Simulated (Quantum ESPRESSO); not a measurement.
# PrVO3: parallel and opposed starts

Aim: find out which collinear order of PrVO3 costs least.

Method: PBE with U = 6 eV on Pr f and U = 3.2 eV on V d (atomic projectors); plane waves with SSSP 1.3 efficiency PBE potentials, no spin-orbit coupling, in Quantum ESPRESSO 7.5.

## Step 1: Starting point

Symmetry: Pm-3m, No. 221, cubic system. The conventional cell has a = 3.890 Å, b = 3.890 Å, c = 3.890 Å, α = 90.00°, β = 90.00°, γ = 90.00°. Pr has 12 O at 2.75 Å nearest. Nearest to V lie 6 O at 1.95 Å. Nearest to O lie 2 V at 1.95 Å and 4 Pr at 2.75 Å. Farther neighbours and most contacts between anions are not listed.

The cell comes from the Crystallography Open Database.

The settings of this session are cheaper than careful work needs (see the inputs), so it shows what such settings give, not the properties of the crystal.

## Step 2: Run 1 (ferro ++)

The signs are those of the starting moments on the seeded atoms, the atoms that are given a moment.

Contents of pw.in:

```
&CONTROL
  calculation = 'scf'
  prefix = 'pwscf'
  outdir = './tmp'
  pseudo_dir = './pseudo'
  disk_io = 'nowf'
/
&SYSTEM
  ibrav = 0
  nat = 5
  ntyp = 3
  ecutwfc = 69
  ecutrho = 550
  nbnd = 33
  occupations = 'smearing'
  smearing = 'fd'
  degauss = 0.00734986
  nspin = 2
  starting_magnetization(1) = 0.1538
  starting_magnetization(2) = 0.1538
  starting_magnetization(3) = 0
/
&ELECTRONS
  conv_thr = 5d-06
  electron_maxstep = 150
  mixing_beta = 0.3
/
ATOMIC_SPECIES
Pr    140.9077 Pr.paw.z_13.atompaw.wentzcovitch.v1.2.upf
V      50.9415 v_pbe_v1.4.uspp.F.UPF
O      15.9990 O.pbe-n-kjpaw_psl.0.1.UPF
CELL_PARAMETERS bohr
   7.3510346248    0.0000000000    0.0000000000
   0.0000000000    7.3510346248    0.0000000000
   0.0000000000    0.0000000000    7.3510346248
ATOMIC_POSITIONS crystal
Pr      0.0000000000    0.0000000000    0.0000000000
V       0.5000000000    0.5000000000    0.5000000000
O       0.5000000000    0.5000000000    0.0000000000
O       0.0000000000    0.5000000000    0.5000000000
O       0.5000000000    0.0000000000    0.5000000000
K_POINTS automatic
6 6 6 0 0 0
HUBBARD {atomic}
U Pr-4f 6.0000
U V-3d 3.2000
```

On the command line:

```console
> OMP_NUM_THREADS=1 mpirun -n 2 pw.x -nk 2 -in pw.in > pw.out
```

What it wrote:

```text
Program PWSCF v.7.5 starts

     file Pr.paw.z_13.atompaw.wentzcovitch.v1.2.upf: wavefunction(s)  6S 0P 5D 0D 0F renormalized
     file O.pbe-n-kjpaw_psl.0.1.UPF: wavefunction(s)  2P renormalized
     Message from routine setup:
     using ibrav=0 with symmetry is DISCOURAGED, use correct ibrav instead

     K-points division:     npool     =       2
     Subspace diagonalization in iterative solution of the eigenvalue problem:

     G-vector sticks info
     --------------------
     sticks:   dense  smooth     PW     G-vecs:    dense   smooth      PW
     Sum        2361    1201    349                86407    30839    4945

     Using Slab Decomposition

     bravais-lattice index     =            0
     lattice parameter (alat)  =       7.3510  a.u.
     unit-cell volume          =     397.2331 (a.u.)^3
     number of atoms/cell      =            5
     number of atomic types    =            3
     number of electrons       =        44.00
     number of Kohn-Sham states=           33
     kinetic-energy cutoff     =      69.0000  Ry
     charge density cutoff     =     550.0000  Ry
     scf convergence threshold =      5.0E-06
     mixing beta               =       0.3000
     number of iterations used =            8  plain     mixing
     Exchange-correlation= SLA  PW   PBX  PBC
                           (   1   4   3   4   0   0   0)
     Hubbard projectors: atomic
     Hubbard parameters of DFT+U (Dudarev formulation) in eV:
     U(Pr-4f) =  6.0000
     U(V-3d) =  3.2000

     Internal variables: lda_plus_u =T, lda_plus_u_kind = 0

     Internal variables: orbital_resolved =F, hub_pot_fix =F, apply_U = F

     celldm(1)=   7.351035  celldm(2)=   0.000000  celldm(3)=   0.000000
     celldm(4)=   0.000000  celldm(5)=   0.000000  celldm(6)=   0.000000

     crystal axes: (cart. coord. in units of alat)
               a(1) = (   1.000000   0.000000   0.000000 )
               a(2) = (   0.000000   1.000000   0.000000 )
               a(3) = (   0.000000   0.000000   1.000000 )

     reciprocal axes: (cart. coord. in units 2 pi/alat)
               b(1) = (  1.000000  0.000000  0.000000 )
               b(2) = (  0.000000  1.000000  0.000000 )
               b(3) = (  0.000000  0.000000  1.000000 )

     PseudoPot. # 1 for Pr read from file:
     Pr.paw.z_13.atompaw.wentzcovitch.v1.2.upf
     Pseudo is Projector augmented-wave + core cor, Zval = 13.0
     Generated using ATOMPAW code
     Shape of augmentation charge: BESSEL
     Using radial grid of 1103 points,  8 beta functions with:
                l(1) =   0
                l(2) =   0
                l(3) =   1
                l(4) =   1
                l(5) =   2
                l(6) =   2
                l(7) =   3
                l(8) =   3
     Q(r) pseudized with 0 coefficients

     PseudoPot. # 2 for V  read from file:
     v_pbe_v1.4.uspp.F.UPF
     Pseudo is Ultrasoft + core correction, Zval = 13.0
     Generated by new atomic code, or converted to UPF format
     Using radial grid of  853 points,  6 beta functions with:
                l(1) =   0
                l(2) =   0
                l(3) =   1
                l(4) =   1
                l(5) =   2
                l(6) =   2
     Q(r) pseudized with  8 coefficients,  rinner =    1.100   1.100   1.100
                                                       1.100   1.100

     PseudoPot. # 3 for O  read from file:
     O.pbe-n-kjpaw_psl.0.1.UPF
     Pseudo is Projector augmented-wave + core cor, Zval =  6.0
     Generated using "atomic" code by A. Dal Corso  v.5.0.99 svn rev. 10869
     Shape of augmentation charge: BESSEL
     Using radial grid of 1095 points,  4 beta functions with:
                l(1) =   0
                l(2) =   0
                l(3) =   1
                l(4) =   1
     Q(r) pseudized with 0 coefficients

     atomic species   valence    mass     pseudopotential
     Pr               13.00   140.90770     Pr( 1.00)
     V                13.00    50.94150     V ( 1.00)
     O                 6.00    15.99900     O ( 1.00)

     Starting magnetic structure
     atomic species   magnetization
     Pr              0.154
     V               0.154
     O               0.000

     48 Sym. Ops., with inversion, found

   Cartesian axes

     site n.     atom                  positions (alat units)
         1        Pr     tau(   1) = (   0.0000000   0.0000000   0.0000000  )
         2        V      tau(   2) = (   0.5000000   0.5000000   0.5000000  )
         3        O      tau(   3) = (   0.5000000   0.5000000   0.0000000  )
         4        O      tau(   4) = (   0.0000000   0.5000000   0.5000000  )
         5        O      tau(   5) = (   0.5000000   0.0000000   0.5000000  )

     number of k points=    20  Fermi-Dirac smearing, width (Ry)=  0.0073
                       cart. coord. in units 2pi/alat
        k(    1) = (   0.0000000   0.0000000   0.0000000), wk =   0.0046296
        k(    2) = (   0.0000000   0.0000000   0.1666667), wk =   0.0277778
        k(    3) = (   0.0000000   0.0000000   0.3333333), wk =   0.0277778
        k(    4) = (   0.0000000   0.0000000  -0.5000000), wk =   0.0138889
        k(    5) = (   0.0000000   0.1666667   0.1666667), wk =   0.0555556
        [... 15 further k-points ...]

     Dense  grid:    86407 G-vectors     FFT dimensions: (  60,  60,  60)

     Smooth grid:    30839 G-vectors     FFT dimensions: (  40,  40,  40)

     Check: negative core charge=   -0.000002
     Generating pointlists ...
     new r_m :   0.2917 (alat units)  2.1442 (a.u.) for type    1
     new r_m :   0.2063 (alat units)  1.5162 (a.u.) for type    2
     new r_m :   0.2063 (alat units)  1.5162 (a.u.) for type    3

     Initial potential from superposition of free atoms

     starting charge      43.9914, renormalised to      44.0000

     negative rho (up, down):  2.324E-04 1.698E-04

     STARTING HUBBARD OCCUPATIONS:

     =================== HUBBARD OCCUPATIONS ===================
     ------------------------ ATOM    1 ------------------------
     Tr[ns(  1)] (up, down, total) =   2.00000  0.00000  2.00000
     Atomic magnetic moment for atom   1 =   2.00000
     [... lines left out ...]
     ------------------------ ATOM    2 ------------------------
     Tr[ns(  2)] (up, down, total) =   3.00000  0.00000  3.00000
     Atomic magnetic moment for atom   2 =   3.00000
     [... lines left out ...]
     Number of occupied Hubbard levels =    5.0000

     Atomic wfc used for Hubbard projectors are NOT orthogonalized

     Starting wfcs are   54 randomized atomic wfcs
     Checking if some PAW data can be deallocated...

     Self-consistent Calculation

     iteration #  1     ecut=    69.00 Ry     beta= 0.30
     Davidson diagonalization with overlap
     ethr =  1.00E-02,  avg # of iterations =  2.0

     =================== HUBBARD OCCUPATIONS ===================
     ------------------------ ATOM    1 ------------------------
     Tr[ns(  1)] (up, down, total) =   0.64118  0.04317  0.68436
     Atomic magnetic moment for atom   1 =   0.59801
     [... lines left out ...]
     ------------------------ ATOM    2 ------------------------
     Tr[ns(  2)] (up, down, total) =   3.85102  0.95897  4.80999
     Atomic magnetic moment for atom   2 =   2.89204
     [... lines left out ...]
     Number of occupied Hubbard levels =    5.4944

     negative rho (up, down):  1.136E-04 6.744E-04

     total energy              =    -777.12142313 Ry
     estimated scf accuracy    <       3.58389930 Ry

     total magnetization       =     3.96 Bohr mag/cell
     absolute magnetization    =     4.05 Bohr mag/cell

     iteration #  2     ecut=    69.00 Ry     beta= 0.30
     Davidson diagonalization with overlap
     ethr =  8.15E-03,  avg # of iterations =  3.0

     negative rho (up, down):  1.287E-04 7.400E-04

     total energy              =    -772.08259053 Ry
     estimated scf accuracy    <      89.70959853 Ry

     total magnetization       =     2.11 Bohr mag/cell
     absolute magnetization    =     2.11 Bohr mag/cell

     iteration #  3     ecut=    69.00 Ry     beta= 0.30
     Davidson diagonalization with overlap
     ethr =  8.15E-03,  avg # of iterations =  2.0

     negative rho (up, down):  7.697E-05 1.108E-03

     total energy              =    -778.39522232 Ry
     estimated scf accuracy    <       2.35455478 Ry

     total magnetization       =     3.35 Bohr mag/cell
     absolute magnetization    =     3.45 Bohr mag/cell

     [... further iterations left out ...]

     iteration # 34     ecut=    69.00 Ry     beta= 0.30
     Davidson diagonalization with overlap
     c_bands:  1 eigenvalues not converged
     c_bands:  1 eigenvalues not converged
     ethr =  2.46E-06,  avg # of iterations =  4.4

     negative rho (up, down):  7.626E-05 1.932E-03

     total energy              =    -778.61325128 Ry
     estimated scf accuracy    <       0.00232006 Ry

     total magnetization       =     4.00 Bohr mag/cell
     absolute magnetization    =     4.44 Bohr mag/cell

     iteration # 35     ecut=    69.00 Ry     beta= 0.30
     Davidson diagonalization with overlap
     ethr =  2.46E-06,  avg # of iterations =  2.0

     negative rho (up, down):  7.651E-05 1.934E-03

     total energy              =    -778.61333550 Ry
     estimated scf accuracy    <       0.00022203 Ry

     total magnetization       =     4.00 Bohr mag/cell
     absolute magnetization    =     4.46 Bohr mag/cell

     iteration # 36     ecut=    69.00 Ry     beta= 0.30
     Davidson diagonalization with overlap
     ethr =  5.05E-07,  avg # of iterations =  1.6

     negative rho (up, down):  7.637E-05 1.935E-03

     total energy              =    -778.61334564 Ry
     estimated scf accuracy    <       0.00004967 Ry

     total magnetization       =     4.00 Bohr mag/cell
     absolute magnetization    =     4.45 Bohr mag/cell

     iteration # 37     ecut=    69.00 Ry     beta= 0.30
     Davidson diagonalization with overlap
     ethr =  1.13E-07,  avg # of iterations =  1.2

     negative rho (up, down):  7.636E-05 1.934E-03

     Magnetic moment per site  (integrated on atomic sphere of radius R)
     atom   1 (R=0.292)  charge=  9.7106  magn=  2.3807
     atom   2 (R=0.206)  charge=  9.6573  magn=  1.2543
     atom   3 (R=0.206)  charge=  5.3953  magn= -0.0719
     atom   4 (R=0.206)  charge=  5.3953  magn= -0.0719
     atom   5 (R=0.206)  charge=  5.3953  magn= -0.0719

     End of self-consistent calculation

     =================== HUBBARD OCCUPATIONS ===================
     ------------------------ ATOM    1 ------------------------
     Tr[ns(  1)] (up, down, total) =   2.52818  0.05684  2.58502
     Atomic magnetic moment for atom   1 =   2.47134
     [... lines left out ...]
     ------------------------ ATOM    2 ------------------------
     Tr[ns(  2)] (up, down, total) =   3.05197  1.43389  4.48585
     Atomic magnetic moment for atom   2 =   1.61808
     [... lines left out ...]
     Number of occupied Hubbard levels =    7.0709

     [... lines left out ...]
     the Fermi energy is    14.0934 ev

!    total energy              =    -778.61334703 Ry
     estimated scf accuracy    <       0.00000004 Ry
     smearing contrib. (-TS)   =      -0.01286461 Ry
     internal energy E=F+TS    =    -778.60048242 Ry

     The total energy is F=E-TS. E is the sum of the following terms:
     one-electron contribution =     -79.66078799 Ry
     hartree contribution      =      72.60187198 Ry
     xc contribution           =     -54.48685284 Ry
     ewald contribution        =    -269.32672488 Ry
     Hubbard energy            =       0.36318061 Ry
     one-center paw contrib.   =    -448.09116929 Ry

     total magnetization       =     4.00 Bohr mag/cell
     absolute magnetization    =     4.45 Bohr mag/cell

     convergence has been achieved in  37 iterations

=------------------------------------------------------------------------------=
   JOB DONE.
=------------------------------------------------------------------------------=
```

Run time: 3.4 min. Hardware: 2 MPI ranks of Arm Neoverse V2, shared host; peak memory 1.1 GiB; 6.8 min of CPU time.

Spin moment in the atom's sphere by atom:

| atom | spin moment in the atom's sphere (μB) |
| --- | --- |
| Pr1 | 2.38 |
| V2 | 1.25 |
| O3 | -0.07 |
| O4 | -0.07 |
| O5 | -0.07 |

Numbers from this step:

```
smearing term TS       : 0.1750 eV
magnetization          : 4 μB
absolute magnetization : 4.454 μB
final state            : ferromagnetic
```

Spin density in the ac plane at fractional y = 0.500, with atoms of V and O within 0.2 Å of it.

Values in e/Å³, 14 rows by 14 columns, each cell a mean:
```
 0.0  0.0  0.0  0.0  0.0  0.0 -0.1 -0.1 -0.1  0.0  0.0  0.0  0.0  0.0
 0.0  0.0  0.0  0.0  0.0  0.0  0.0 -0.1  0.0  0.0  0.0  0.0  0.0  0.0
 0.0  0.0  0.0  0.0  0.0  0.0  0.0  0.0  0.0  0.0  0.0  0.0  0.0  0.0
 0.0  0.0  0.0  0.0  0.0  0.1  0.0  0.0  0.1  0.1  0.0  0.0  0.0  0.0
 0.0  0.0  0.0  0.0  0.1  0.2  0.3  0.1  0.3  0.2  0.1  0.0  0.0  0.0
-0.1 -0.1  0.0  0.0  0.1  0.4  1.0  0.7  0.9  0.3  0.1  0.0  0.0 -0.1
-0.1 -0.1  0.0  0.0  0.0  0.2  1.1  1.3  0.7  0.1  0.0  0.0 -0.1 -0.1
-0.1 -0.1  0.0  0.0  0.1  0.4  1.2  1.1  1.0  0.3  0.0  0.0  0.0 -0.1
 0.0  0.0  0.0  0.0  0.1  0.3  0.4  0.2  0.4  0.2  0.1  0.0  0.0  0.0
 0.0  0.0  0.0  0.0  0.1  0.1  0.1  0.0  0.1  0.1  0.0  0.0  0.0  0.0
 0.0  0.0  0.0  0.0  0.0  0.0  0.0  0.0  0.0  0.0  0.0  0.0  0.0  0.0
 0.0  0.0  0.0  0.0  0.0  0.0  0.0  0.0  0.0  0.0  0.0  0.0  0.0  0.0
 0.0  0.0  0.0  0.0  0.0  0.0 -0.1 -0.1 -0.1  0.0  0.0  0.0  0.0  0.0
 0.0  0.0  0.0  0.0  0.0  0.0 -0.1 -0.1 -0.1  0.0  0.0  0.0  0.0  0.0
```
Columns run along a (3.9 Å), rows up along c (3.9 Å). Atoms in or near the plane, at fractional coordinates: V at (0.50, 0.50), O at (0.50, 0.00), O at (0.00, 0.50).

Valence density in the ac plane at fractional y = 0.500, with atoms of V and O within 0.2 Å of it. It is the smooth field of the valence electrons, not physical close to the nuclei.

Ten even steps from '_' (0.05 × 1e0 e/Å³) to '@' (10.00 × 1e0 e/Å³), each cell a mean:
```
__________::==++==..________
__________..::--::__________
____________________________
____________________________
....______..::--::________..
++--..____--@@@@##::____::==
**++::__..**@@--@@--____--++
++==..____==@@@@@@::____::==
::::______..==**--..____..::
______________..____________
____________________________
____________..::..__________
__________::==++--..________
__________::++**++..________
```
Columns run along a (3.9 Å), rows up along c (3.9 Å). Atoms in or near the plane, at fractional coordinates: V at (0.50, 0.50), O at (0.50, 0.00), O at (0.00, 0.50).

(Part 1 of 2 ends here.)

[Logs and program files are shortened in this print: banners, set-up blocks, solver, clock and traceback lines can be left out without a mark of their own.]

[Logs are printed without paths, hosts, clocks, repeated set-up lines and the standing remarks that a program may print on its own settings, such as how far it seeks lower states.]

[Hosts, paths, dates, database ids (printed as entryN), source tags and the programs' standing remarks are cut or masked in the printed files.]

[Where a cell is said to come from a database of computed structures, the database is the Materials Project.]
